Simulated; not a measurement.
## The complex V_Al-V_O in TiAl2O5 (Cmcm) at charge +1

Wanted: the geometry of V_Al-V_O at charge +1 in TiAl2O5 (Cmcm), and the states that it brings. We take a cell of 96 host atoms with 1 Al and 1 O taken out.

Program: an electronic-structure code. Level of theory: plane-wave PAW DFT, PBEsol; relaxation and single points of a defect supercell at fixed charge in a uniform background. Results are calculated unless marked as measured.

## (1) The structure

The cell holds 94 atoms: 12 Ti, 23 Al and 59 O. Cell: a = 10.812 Å, b = 10.030 Å, c = 9.641 Å, α = 90.0°, β = 90.0°, γ = 111.1°. It derives from TiAl2O5 (space group Cmcm). Nearest the centre at fractional (0.484, 0.452, 0.586): O46 at 1.97 Å, O40 at 2.23 Å, O9 at 2.23 Å, Al53 at 2.24 Å, O45 at 2.36 Å, Ti49 at 2.69 Å, O41 at 2.88 Å, O59 at 2.98 Å. The cell carries charge +1.

Screening for the image-charge correction: ε∞ = (4.04, 4.01, 4.42), ε0 = (10.47, 9.50, 23.16), computed on the host (DFPT, PBEsol).

The cell's shortest repeat is 9.6 Å.

Spin is on, and the cell's moment is fixed at 2 μB.

## (2) Relaxing the atoms, PBEsol

Each atom starts 0.05 Å or so off its site in a random direction. Forces are taken at the zone centre alone. The cell holds 1 electron fewer than the neutral one, with a uniform background that keeps it neutral on the whole. The moment is locked at 2 μB to get this spin state; other moments, where tried, are runs of their own.

qp1_M2.relax/input.yaml reads:

```yaml
crystal:
  lattice:
    - [-10.81153327, 0.0, 0.0]
    - [3.60384442, -9.36046466, 0.0]
    - [0.0, 0.0, 9.64149422]
  atoms:
    - { symbol: Ti, position: [0.10503818, 0.31511455, 0.25] }
    - { symbol: Ti, position: [0.22829515, 0.18488545, 0.75] }
[... 2 atom lines left out ...]
    - { symbol: Al, position: [0.11974583, 0.3592375, 0.55614979] }
    - { symbol: Al, position: [0.2135875, 0.1407625, 0.44385021] }
[... 1 atom line left out ...]
    - { symbol: O, position: [0.27078353, 0.31235059, 0.93325666] }
    - { symbol: O, position: [0.27078353, 0.31235059, 0.56674334] }
    - { symbol: O, position: [0.0625498, 0.18764941, 0.43325666] }
[... 2 atom lines left out ...]
    - { symbol: O, position: [0.24526147, 0.2357844, 0.25] }
    - { symbol: O, position: [0.08807187, 0.2642156, 0.75] }
    - { symbol: O, position: [0.15177377, 0.4553213, 0.38239659] }
    - { symbol: O, position: [0.18155957, 0.0446787, 0.61760341] }
[... 1 atom line left out ...]
    - { symbol: Ti, position: [0.22829515, 0.68488545, 0.75] }
[... 3 atom lines left out ...]
    - { symbol: Al, position: [0.2135875, 0.6407625, 0.44385021] }
[... 5 atom lines left out ...]
    - { symbol: O, position: [0.18155957, 0.5446787, 0.88239659] }
[... 3 atom lines left out ...]
    - { symbol: O, position: [0.18155957, 0.5446787, 0.61760341] }
    - { symbol: Ti, position: [0.43837152, 0.31511455, 0.25] }
    - { symbol: Ti, position: [0.56162848, 0.18488545, 0.75] }
    - { symbol: Al, position: [0.45307917, 0.3592375, 0.94385021] }
[... 1 atom line left out ...]
    - { symbol: Al, position: [0.54692083, 0.1407625, 0.44385021] }
[... 1 atom line left out ...]
    - { symbol: O, position: [0.60411686, 0.31235059, 0.93325666] }
    - { symbol: O, position: [0.60411686, 0.31235059, 0.56674334] }
    - { symbol: O, position: [0.39588314, 0.18764941, 0.43325666] }
    - { symbol: O, position: [0.4851071, 0.4553213, 0.11760341] }
[... 1 atom line left out ...]
    - { symbol: O, position: [0.5785948, 0.2357844, 0.25] }
    - { symbol: O, position: [0.4214052, 0.2642156, 0.75] }
    - { symbol: O, position: [0.4851071, 0.4553213, 0.38239659] }
    - { symbol: O, position: [0.5148929, 0.0446787, 0.61760341] }
[... 1 atom line left out ...]
    - { symbol: Ti, position: [0.56162848, 0.68488545, 0.75] }
[... 2 atom lines left out ...]
    - { symbol: Al, position: [0.45307917, 0.8592375, 0.55614979] }
    - { symbol: Al, position: [0.54692083, 0.6407625, 0.44385021] }
[... 2 atom lines left out ...]
    - { symbol: O, position: [0.60411686, 0.81235059, 0.56674334] }
    - { symbol: O, position: [0.39588314, 0.68764941, 0.43325666] }
[... 1 atom line left out ...]
    - { symbol: O, position: [0.5148929, 0.5446787, 0.88239659] }
    - { symbol: O, position: [0.5785948, 0.7357844, 0.25] }
    - { symbol: O, position: [0.4214052, 0.7642156, 0.75] }
[... 5 atom lines left out ...]
    - { symbol: Al, position: [0.7864125, 0.3592375, 0.55614979] }
[... 4 atom lines left out ...]
    - { symbol: O, position: [0.72921647, 0.18764941, 0.43325666] }
[... 3 atom lines left out ...]
    - { symbol: O, position: [0.75473853, 0.2642156, 0.75] }
    - { symbol: O, position: [0.81844043, 0.4553213, 0.38239659] }
[... 2 atom lines left out ...]
    - { symbol: Ti, position: [0.89496182, 0.68488545, 0.75] }
[... 2 atom lines left out ...]
    - { symbol: Al, position: [0.7864125, 0.8592375, 0.55614979] }
    - { symbol: Al, position: [0.88025417, 0.6407625, 0.44385021] }
[... 3 atom lines left out ...]
    - { symbol: O, position: [0.72921647, 0.68764941, 0.43325666] }
[... 1 atom line left out ...]
    - { symbol: O, position: [0.84822623, 0.5446787, 0.88239659] }
[... 1 atom line left out ...]
    - { symbol: O, position: [0.75473853, 0.7642156, 0.75] }
[... 1 atom line left out ...]
    - { symbol: O, position: [0.84822623, 0.5446787, 0.61760341] }
  host:
    repeats: [3, 2, 1]
    atoms:
      - { symbol: Ti, position: [0.31511455, 0.6302291, 0.25] }
      - { symbol: Ti, position: [0.68488545, 0.3697709, 0.75] }
      # ... 14 more atoms of the perfect host
total_charge: 1
basis:
  ecutwfc: 420
  xc_grid: 2
hamiltonian:
  xc: pbesol
kpoints:
  mp_grid: { grid: [1, 1, 1] }
magnetization:
  spin_polarized: true
  initial_magnetization: 2
  spin_locking: { lock_magnetization: hard }
scf:
  occupations: { method: fixed }
  max_iter: 60
output:
  forces: true
  charged_corrections:
    epsilon: [4.04, 4.01, 4.42]
    static_epsilon: [10.47, 9.5, 23.16]
    defect_position: [0.483968, 0.451903, 0.586257]
relax:
  f_tol: 0.02
  max_steps: 80
  random_displacement: { amplitude: 0.05, seed: 6942 }
checkpoint:
  write: "../qp1_M2.relax.run"
  compress: false
  write_wavefunctions: true
  write_every: 100000
```

Started as:

```
$ dft run input.yaml --threads 4 --pin off --max-ram 6594MiB --backend cpu --events-out ev --progress --plain --runs-dir out
```

Numbers of over 12 decimals in the logs are rounded to 6 here.

The log of the run:

```text
[... repeated set-up lines and file paths are left out, and long positions are rounded to six places ...]
Engine: dft, aarch64-unknown-linux-gnu
Pseudopotentials: kind: paw
Pseudopotential: Ti, paw, valence charge 12, recommended cutoff 420 eV (normal), Ti.paw
Pseudopotential: Al, paw, valence charge 3, recommended cutoff 420 eV (normal), Al.paw
Pseudopotential: O, paw, valence charge 6, recommended cutoff 420 eV (normal), O.paw
Functional definition: PBEsol
  exchange = pbesol_x
  correlation = pbesol_c
Crystal: 94 atoms, lattice volume = 975.729 Å³
Basis set: ecut = 420 eV, 19047 PW (Γ), exchange–correlation on 150×144×144 points (8 copies of the dense FFT grid, shifted against one another)
Bands: 378, of which v1, the nominal top of the filled ones, is band 283 counted from 1 (282 counted from 0)
Symmetry: 1 space group operations
k-points: 1
Non-local potential: Ti, projectors of the file, l = 0: 3, l = 1: 2, l = 2: 3, l = 3: 1
Non-local potential: Al, projectors of the file, l = 0: 2, l = 1: 2, l = 2: 1
Non-local potential: O, projectors of the file, l = 0: 2, l = 1: 2, l = 2: 1
PAW form: soft (Blöchl's): semilocal exchange-correlation on the pseudo side does not see the compensation charge
PAW frozen core: Ti, regenerated for the run's functional, and the local potential with it (the file was generated under x = pbe(κ = 0.804, μ = 0.219515), c = pbe(β = 0.066725))
PAW frozen core: Al, regenerated for the run's functional, and the local potential with it (the file was generated under x = pbe(κ = 0.804, μ = 0.219515), c = pbe(β = 0.066725))
PAW frozen core: O, regenerated for the run's functional, and the local potential with it (the file was generated under x = pbe(κ = 0.804, μ = 0.219515), c = pbe(β = 0.066725))
PAW one-centre angular grid: Ti, 590 points (default); XC on 64 Gauss nodes
PAW one-centre angular grid: Al, 110 points (default); XC on 64 Gauss nodes
PAW one-centre angular grid: O, 110 points (default); XC on 64 Gauss nodes
Initial density: superposition of atomic densities (chi_scale 0.1, normalization cell, long waves kept (reshape's long-wave potential 0.15 eV rms))
Starting moments: Σ|m| = 2 μB on 94 of 94 sites
Initial wavefunctions: pseudopotential atomic-orbital guess
Functional: x = pbesol(κ = 0.804, μ = 0.123457), c = pbesol(β = 0.046)
SCF iter   1: F=—  HF=-75009.725461 eV  |F-HF|=—  |Δ(HF+E_count)|=         —  Δρ=5.00e-2 (↑4.42e-2 ↓5.00e-2)  dr2=1.26e2  dr2_m=1.20e0  M=2.000 μB ∫|m|=2.057 μB  β_m=0.30  ethr=3.10e-3  ⟨swp⟩=4.0  Hψ=2298  notcnv=0  defer=182
preconditioner: auto → Resta (q_TF=auto, 2.492 Å⁻¹)  ε∞=5.4  [insulator: Δε(μ)=0.022 eV  Ē_g=12.254 eV  n_scr=250 (ndim 8)  ℏωp=25.8 eV  f_vac=0.004  ε∞_Penn≈5.4]
spin=Collinear: Resta preconditioning applied to the charge; magnetization (m = ρ↑ − ρ↓) channel mixes plain (no charge-response kernel on spin).
SCF iter   2: F=—  HF=-74988.912034 eV  |F-HF|=—  |Δ(HF+E_count)|=    2.08e1  Δρ=3.31e-2 (↑2.83e-2 ↓3.31e-2)  dr2=4.55e1  dr2_m=9.20e-1  M=2.000 μB ∫|m|=2.087 μB  β_m=0.43  ethr=3.10e-3  ⟨swp⟩=2.0  Hψ=1256  notcnv=0  defer=184
SCF iter   3: F=—  HF=-74982.351440 eV  |F-HF|=—  |Δ(HF+E_count)|=    6.56e0  Δρ=3.83e-2 (↑3.21e-2 ↓3.83e-2)  dr2=6.41e1  dr2_m=1.32e0  M=2.000 μB ∫|m|=2.227 μB  β_m=0.38  ethr=3.10e-3  ⟨swp⟩=4.0  Hψ=1221  notcnv=0  defer=185
SCF iter   4: F=—  HF=-74978.609256 eV  |F-HF|=—  |Δ(HF+E_count)|=    3.74e0  Δρ=2.29e-2 (↑1.43e-2 ↓2.29e-2)  dr2=1.30e1  dr2_m=6.49e-1  M=2.000 μB ∫|m|=2.181 μB  β_m=0.36  ethr=3.10e-3  ⟨swp⟩=3.0  Hψ=1221  notcnv=0  defer=186
SCF iter   5: F=—  HF=-74977.333874 eV  |F-HF|=—  |Δ(HF+E_count)|=    1.28e0  Δρ=1.21e-2 (↑9.51e-3 ↓1.21e-2)  dr2=3.42e0  dr2_m=2.07e-1  M=2.000 μB ∫|m|=2.209 μB  β_m=0.44  ethr=2.31e-3  ⟨swp⟩=2.0  Hψ=785  notcnv=0  defer=183
SCF iter   6: F=—  HF=-74977.216790 eV  |F-HF|=—  |Δ(HF+E_count)|=   1.17e-1  Δρ=1.18e-2 (↑5.97e-3 ↓1.18e-2)  dr2=3.09e0  dr2_m=1.97e-1  M=2.000 μB ∫|m|=2.222 μB  β_m=0.40  ethr=6.05e-4  ⟨swp⟩=2.5  Hψ=1516  notcnv=0  defer=185
SCF iter   7: F=—  HF=-74977.041044 eV  |F-HF|=—  |Δ(HF+E_count)|=   1.76e-1  Δρ=8.42e-3 (↑2.99e-3 ↓8.42e-3)  dr2=8.24e-1  dr2_m=1.99e-1  M=2.000 μB ∫|m|=2.274 μB  β_m=0.49  ethr=5.47e-4  ⟨swp⟩=2.0  Hψ=978  notcnv=0  defer=186
SCF iter   8: F=—  HF=-74977.085509 eV  |F-HF|=—  |Δ(HF+E_count)|=   4.45e-2  Δρ=3.50e-3 (↑2.17e-3 ↓3.50e-3)  dr2=3.06e-1  dr2_m=1.21e-2  M=2.000 μB ∫|m|=2.274 μB  β_m=0.45  ethr=1.46e-4  ⟨swp⟩=2.5  Hψ=943  notcnv=0  defer=186
SCF iter   9: F=—  HF=-74977.087744 eV  |F-HF|=—  |Δ(HF+E_count)|=   2.23e-3  Δρ=3.49e-3 (↑8.65e-4 ↓3.49e-3)  dr2=1.61e-1  dr2_m=3.11e-2  M=2.000 μB ∫|m|=2.280 μB  β_m=0.53  ethr=5.40e-5  ⟨swp⟩=2.0  Hψ=910  notcnv=0  defer=186
SCF iter  10: F=—  HF=-74977.103289 eV  |F-HF|=—  |Δ(HF+E_count)|=   1.55e-2  Δρ=1.43e-3 (↑8.10e-4 ↓1.43e-3)  dr2=5.65e-2  dr2_m=2.74e-3  M=2.000 μB ∫|m|=2.283 μB  β_m=0.48  ethr=2.85e-5  ⟨swp⟩=2.5  Hψ=927  notcnv=0  defer=186
SCF iter  11: F=—  HF=-74977.102835 eV  |F-HF|=—  |Δ(HF+E_count)|=   4.54e-4  Δρ=6.56e-4 (↑3.84e-4 ↓6.56e-4)  dr2=6.14e-3  dr2_m=1.35e-3  M=2.000 μB ∫|m|=2.287 μB  β_m=0.54  ethr=9.98e-6  ⟨swp⟩=2.5  Hψ=1147  notcnv=0  defer=186
SCF iter  12: F=—  HF=-74977.106446 eV  |F-HF|=—  |Δ(HF+E_count)|=   3.61e-3  Δρ=8.83e-4 (↑2.18e-4 ↓8.83e-4)  dr2=9.42e-3  dr2_m=2.00e-3  M=2.000 μB ∫|m|=2.284 μB  β_m=0.77  ethr=1.08e-6  ⟨swp⟩=2.0  Hψ=1117  notcnv=0  defer=186
SCF iter  13: F=—  HF=-74977.108365 eV  |F-HF|=—  |Δ(HF+E_count)|=   1.92e-3  Δρ=5.45e-4 (↑2.42e-4 ↓5.45e-4)  dr2=6.31e-3  dr2_m=4.38e-4  M=2.000 μB ∫|m|=2.283 μB  β_m=0.61  ethr=1.08e-6  ⟨swp⟩=2.0  Hψ=1041  notcnv=0  defer=186
SCF iter  14: F=—  HF=-74977.108496 eV  |F-HF|=—  |Δ(HF+E_count)|=   1.31e-4  Δρ=5.38e-4 (↑1.01e-4 ↓5.38e-4)  dr2=4.29e-3  dr2_m=5.96e-4  M=2.000 μB ∫|m|=2.283 μB  β_m=0.49  ethr=1.08e-6  ⟨swp⟩=2.0  Hψ=943  notcnv=0  defer=186
SCF iter  15: F=—  HF=-74977.108475 eV  |F-HF|=—  |Δ(HF+E_count)|=   2.08e-5  Δρ=2.28e-4 (↑5.54e-5 ↓2.28e-4)  dr2=8.71e-4  dr2_m=1.00e-4  M=2.000 μB ∫|m|=2.283 μB  β_m=0.45  ethr=7.58e-7  ⟨swp⟩=2.0  Hψ=577  notcnv=0  defer=186
SCF iter  16: F=—  HF=-74977.108492 eV  |F-HF|=—  |Δ(HF+E_count)|=   1.71e-5  Δρ=6.94e-5 (↑2.50e-5 ↓6.94e-5)  dr2=1.04e-4  dr2_m=8.17e-6  M=2.000 μB ∫|m|=2.282 μB  β_m=0.42  ethr=1.54e-7  ⟨swp⟩=2.0  Hψ=772  notcnv=0  defer=186
SCF iter  17: F=—  HF=-74977.108513 eV  |F-HF|=—  |Δ(HF+E_count)|=   2.06e-5  Δρ=4.22e-5 (↑1.54e-5 ↓4.22e-5)  dr2=2.56e-5  dr2_m=3.61e-6  M=2.000 μB ∫|m|=2.282 μB  β_m=0.44  ethr=1.83e-8  ⟨swp⟩=2.0  Hψ=875  notcnv=0  defer=186
[...]
SCF iter   1: F=—  HF=-74981.440086 eV  |F-HF|=—  |Δ(HF+E_count)|=         —  Δρ=3.08e-4 (↑3.99e-5 ↓3.08e-4)  dr2=1.17e-3  dr2_m=2.11e-4  M=2.000 μB ∫|m|=2.283 μB  β_m=0.30  ethr=3.83e-6  ⟨swp⟩=3.0  Hψ=920  notcnv=0  defer=182
SCF iter   2: F=—  HF=-74981.440287 eV  |F-HF|=—  |Δ(HF+E_count)|=   2.01e-4  Δρ=8.70e-4 (↑6.53e-5 ↓8.70e-4)  dr2=1.00e-2  dr2_m=1.53e-3  M=2.000 μB ∫|m|=2.283 μB  β_m=0.30  ethr=2.06e-7  ⟨swp⟩=2.0  Hψ=982  notcnv=0  defer=182
SCF iter   3: F=—  HF=-74981.440067 eV  |F-HF|=—  |Δ(HF+E_count)|=   2.20e-4  Δρ=2.20e-4 (↑2.64e-5 ↓2.20e-4)  dr2=6.57e-4  dr2_m=1.06e-4  M=2.000 μB ∫|m|=2.283 μB  β_m=0.22  ethr=2.06e-7  ⟨swp⟩=2.0  Hψ=951  notcnv=0  defer=182
SCF iter   4: F=—  HF=-74981.440035 eV  |F-HF|=—  |Δ(HF+E_count)|=   3.24e-5  Δρ=6.48e-5 (↑2.19e-5 ↓6.48e-5)  dr2=5.25e-5  dr2_m=1.09e-5  M=2.000 μB ∫|m|=2.283 μB  β_m=0.24  ethr=1.16e-7  ⟨swp⟩=1.0  Hψ=574  notcnv=0  defer=182
SCF iter   5: F=—  HF=-74981.441667 eV  |F-HF|=—  |Δ(HF+E_count)|=   1.63e-3  Δρ=3.09e-5 (↑1.22e-5 ↓3.09e-5)  dr2=1.18e-5  dr2_m=2.66e-6  M=2.000 μB ∫|m|=2.283 μB  β_m=0.30  ethr=9.27e-9  ⟨swp⟩=1.0  Hψ=574  notcnv=0  defer=182
SCF iter   6: F=—  HF=-74981.441666 eV  |F-HF|=—  |Δ(HF+E_count)|=   8.61e-7  Δρ=1.03e-5 (↑5.08e-6 ↓1.03e-5)  dr2=2.12e-6  dr2_m=2.18e-7  M=2.000 μB ∫|m|=2.283 μB  β_m=0.28  ethr=2.09e-9  ⟨swp⟩=2.0  Hψ=929  notcnv=0  defer=182
SCF iter   7: F=—  HF=-74981.441666 eV  |F-HF|=—  |Δ(HF+E_count)|=   1.29e-7  Δρ=3.90e-6 (↑2.90e-6 ↓3.90e-6)  dr2=3.59e-7  dr2_m=3.73e-8  M=2.000 μB ∫|m|=2.283 μB  β_m=0.41  ethr=3.75e-10  ⟨swp⟩=2.0  Hψ=576  notcnv=0  defer=182
SCF iter   8: F=—  HF=-74981.441666 eV  |F-HF|=—  |Δ(HF+E_count)|=   1.55e-8  Δρ=3.17e-6 (↑1.25e-6 ↓3.17e-6)  dr2=1.20e-7  dr2_m=2.10e-8  M=2.000 μB ∫|m|=2.283 μB  β_m=0.47  ethr=1.77e-11  ⟨swp⟩=3.0  Hψ=1896  notcnv=0
SCF iter   9: F=—  HF=-74981.441666 eV  |F-HF|=—  |Δ(HF+E_count)|=   4.92e-9  Δρ=3.04e-6 (↑4.86e-7 ↓3.04e-6)  dr2=1.05e-7  dr2_m=2.05e-8  M=2.000 μB ∫|m|=2.283 μB  β_m=0.48  ethr=1.77e-11  ⟨swp⟩=3.0  Hψ=1773  notcnv=0
iter 10 did not close the SCF: its close was put off for a magnetic moment that had not settled (scf_convergence_deferred on its scf_iter line)
SCF iter  10: F=-74981.441666 eV  HF=-74981.441666 eV  |F-HF|=2.06e-8  |Δ(HF+E_count)|=  8.44e-10  Δρ=1.60e-6 (↑3.08e-7 ↓1.60e-6)  dr2=3.13e-8  dr2_m=6.22e-9  M=2.000 μB ∫|m|=2.283 μB  β_m=0.54  ethr=1.77e-11  ⟨swp⟩=2.5  Hψ=1507  notcnv=0
SCF iter  11: F=-74981.441666 eV  HF=-74981.441666 eV  |F-HF|=1.43e-9  |Δ(HF+E_count)|=   1.30e-9  Δρ=4.09e-7 (↑1.64e-7 ↓4.09e-7)  dr2=3.12e-9  dr2_m=2.53e-10  M=2.000 μB ∫|m|=2.283 μB  ethr=5.53e-12  ⟨swp⟩=1.0  Hψ=1533  notcnv=0
SCF 12 converged in 11 iterations: F = -74981.441666 eV  dr2 = 3.12e-9
relax step  12: F+E_penalty+E_count = -74981.44166621 eV  Δ(F+E_penalty+E_count) = -1.310e-4 eV  max|allowed force component| = 1.002e-2 eV/Å  Δτ_max = 0.0017 Å  (11 SCF iters, accepted)
NSCF: frozen V_eff on 1 k-points
the band table was solved once a step of the walk had ended and its energy, with any forces and stress, was formed, with the checks that follow a solve (3469 applications of the Hamiltonian). They found nothing against the state; [...]
SCF converged after 11 iterations
Stability checked in part: among states of this total moment the steps that led to this state did not find it unstable. No probe was made; neither looks for a lower state of another moment (fixed_total_moment; see scf.lower_state_search)
Magnetization: 2.0000 μB (284.0000 up, 282.0000 down)
Absolute magnetization: 2.2853 μB (∫|ρ↑−ρ↓|, with the PAW one-centre terms)
Spin contamination: 0.0060 ħ² per cell (⟨S²⟩ above its minimum at these occupations)
Per-site moments (μB) at R_I (Å): [(-0.00278085, 0.757108), (-0.015874, 0.762888), (-7.581725243592618e-6, 0.759099), [... 91 left out ...]
Free energy (F): -74981.441666 eV
Harris-Foulkes:  -74981.441666 eV  (|F-HF|=1.43e-9)
Internal energy: -74981.441666 eV  (E = F + TS)
E sigma→0 (E₀):  -74981.441666 eV
Fermi energy:    6.574951 (↑ 6.501219, ↓ 6.574951) eV
--- Per-component energies (eV) ---
  E_band       = -2958.150916
  E_kinetic    = 14306.258323
  E_local      = -37674.444238  (includes V_loc(G=0)·N_el)
  E_nonlocal   = 3108.013117
  E_hartree    = 14617.366775
  E_xc         = -6421.086455
  E_vxc        = -7720.429789  (∫ρ·V_xc dr)
  E_paw        = -31707.585026  (= ΣΔE_a)
  E_vpaw       = -4212.428553  (= ΣTr[D̂ρ^β])
  E_aug_tail   = 0.147534  (compensation charges beyond the density's cutoff)
  E_ewald      = -31214.306493
  E_core_change = 4.194796  (= ΣΔE_core)
  E_smearing   = -0.000000  (= −TS)
  E_closure    = 0.000000  (closes the sum)
  E_deformation_potential = 16.678357  (in the stress; not in F)
  Σ components = -74981.441666   (vs F -74981.441666, Δ=0.00e0)
--- Forces (eV/Å), atoms counted from 1 ---
  atom   1  Ti    -0.00181592    -0.00117403    -0.00116259
  atom   2  Ti    -0.00175163     0.01001827     0.00746601
  [... 6 atoms left out ...]
  atom   9  O      0.00505908    -0.00113480    -0.00302270
  [... 30 atoms left out ...]
  atom  40  O     -0.00422204     0.00083880    -0.00294545
  atom  41  O      0.00001207    -0.00267208    -0.00549851
  [... 3 atoms left out ...]
  atom  45  O      0.00172031    -0.00067765    -0.00337509
  atom  46  O      0.00240865     0.00235620    -0.00032261
  [... 2 atoms left out ...]
  atom  49  Ti    -0.00034789    -0.00195292    -0.00168805
  [... 3 atoms left out ...]
  atom  53  Al     0.00158668    -0.00643625     0.00064932
  [... 3 atoms left out ...]
  atom  57  O      0.00366145     0.00162444    -0.00169495
  [... 1 atom left out ...]
  atom  59  O     -0.00059841     0.00341950     0.00673155
  [... 28 atoms left out ...]
  atom  88  O     -0.00322123    -0.00048178    -0.00157370
  [... 6 atoms left out ...]
  max |Σ_I F_I| component: 1.43e-5 eV/Å
--- Charged-cell corrections in eV (Makov–Payne, q = +1.000 e, ε = [10.470, 9.500, 23.160]) ---
  F (periodic)     = -74981.441666  (uncorrected; the corrections below are reported, never added to it)
  E_corr1          = +0.145203  (monopole, q²α_M/2ε̄L, of the cell on which ε is isotropic)
  F Makov-Payne    = -74981.296464  (F + E_corr1; no measured alignment; for a localised charge, not one spread in a band: unchecked)
  no potential alignment in this run, which stands beside a crystal: run the host's input off dft write-host-input, and read the two finished runs by dft place-levels (neither reads a slab, a wire or a sheet, whose cell leaves a vacuum)
--- Band table (eV) ---
  k-point 0 ↑: bands = ["-49.8511", "-49.5780", "-49.5212", "-49.4918", [... 370 left out ...] "17.1010", "17.3015", "17.3630", "17.4494"]
  k-point 0 ↓: bands = ["-49.8513", "-49.5796", "-49.5212", "-49.4928", [... 370 left out ...] "17.1123", "17.3174", "17.3779", "17.4736"]
--- Relaxed structure (12 steps of the walk, 11 accepted, 0 SCFs on fresh bases) ---
  F+E_penalty+E_count = -74981.44166621 eV   max|allowed force component| = 1.002e-2 eV/Å
  atoms:
    - { symbol: Ti, position: [0.104657, 0.314434, 0.250093] }
    - { symbol: Ti, position: [0.234129, 0.190664, 0.747736] }
    [... 6 atoms left out ...]
    - { symbol: O, position: [0.258717, 0.300250, 0.566529] }
    [... 30 atoms left out ...]
    - { symbol: O, position: [0.605978, 0.296044, 0.567921] }
    - { symbol: O, position: [0.392098, 0.169427, 0.414829] }
    [... 3 atoms left out ...]
    - { symbol: O, position: [0.418517, 0.254993, 0.769004] }
    - { symbol: O, position: [0.485360, 0.460023, 0.384551] }
    [... 2 atoms left out ...]
    - { symbol: Ti, position: [0.569174, 0.708239, 0.770904] }
    [... 3 atoms left out ...]
    - { symbol: Al, position: [0.547447, 0.644283, 0.420024] }
    [... 3 atoms left out ...]
    - { symbol: O, position: [0.394753, 0.684458, 0.431376] }
    [... 1 atom left out ...]
    - { symbol: O, position: [0.515693, 0.546317, 0.864264] }
    [... 28 atoms left out ...]
    - { symbol: O, position: [0.727635, 0.684289, 0.430272] }
    [... 6 atoms left out ...]
```

Run time: 4.7 min. Hardware: 4 threads of Arm Neoverse V2, shared host; peak memory 2.4 GiB.

The steps of the relaxation:

```tsv
step	energy less that of the first step (eV)	largest force component (eV/Å)
1	0.0000	3.4871
2	-2.8650	1.7377
3	-4.0959	0.6805
4	-4.2878	0.2144
5	-4.2988	0.2622
6	-4.3281	0.0987
7	-4.3306	0.0719
8	-4.3321	0.0507
9	-4.3319	0.0646
10	-4.3329	0.0296
11	-4.3330	0.0295
12	-4.3331	0.0100
```

Relaxation step 9 was tried and not accepted.

The atoms that moved most (Å, from the sites as typed, ahead of the random displacement):

```tsv
atom	dx	dy	dz	length
Ti49	0.002	-0.217	0.200	0.296
O56	-0.004	0.284	0.064	0.291
O41	-0.025	0.172	-0.179	0.249
Al53	0.006	-0.032	-0.231	0.233
O45	-0.003	0.087	0.182	0.202
O59	-0.003	-0.014	-0.176	0.177
O40	-0.080	0.154	0.010	0.173
O9	0.086	0.114	-0.003	0.143
```

The largest force component ends at 0.0100 eV/Å, within the tolerance of 0.02 eV/Å. The energy fell by 4.33 eV, counted from the randomly displaced start.

Neighbours of the ideal centre at the end:

```tsv
atom	distance (Å)
O46	1.946
O9	2.370
O40	2.387
Al53	2.411
O45	2.550
O59	2.822
Ti49	2.988
O56	3.094
O41	3.118
```

[end of part 1 of 2]

[Logs are printed without paths, hosts, clocks, repeated set-up lines and the standing remarks that a program may print on its own settings, such as how far it seeks lower states.]

[Hosts, paths, dates, database ids (printed as entryN), source tags and the programs' standing remarks are cut or masked in the printed files.]

[A defect's name tells the site on which it was built; relaxed atoms can leave that site.]

[For some hosts the program warned that the k-mesh of the response run may be too coarse for force constants and the static dielectric constant; such warnings are not shown here.]
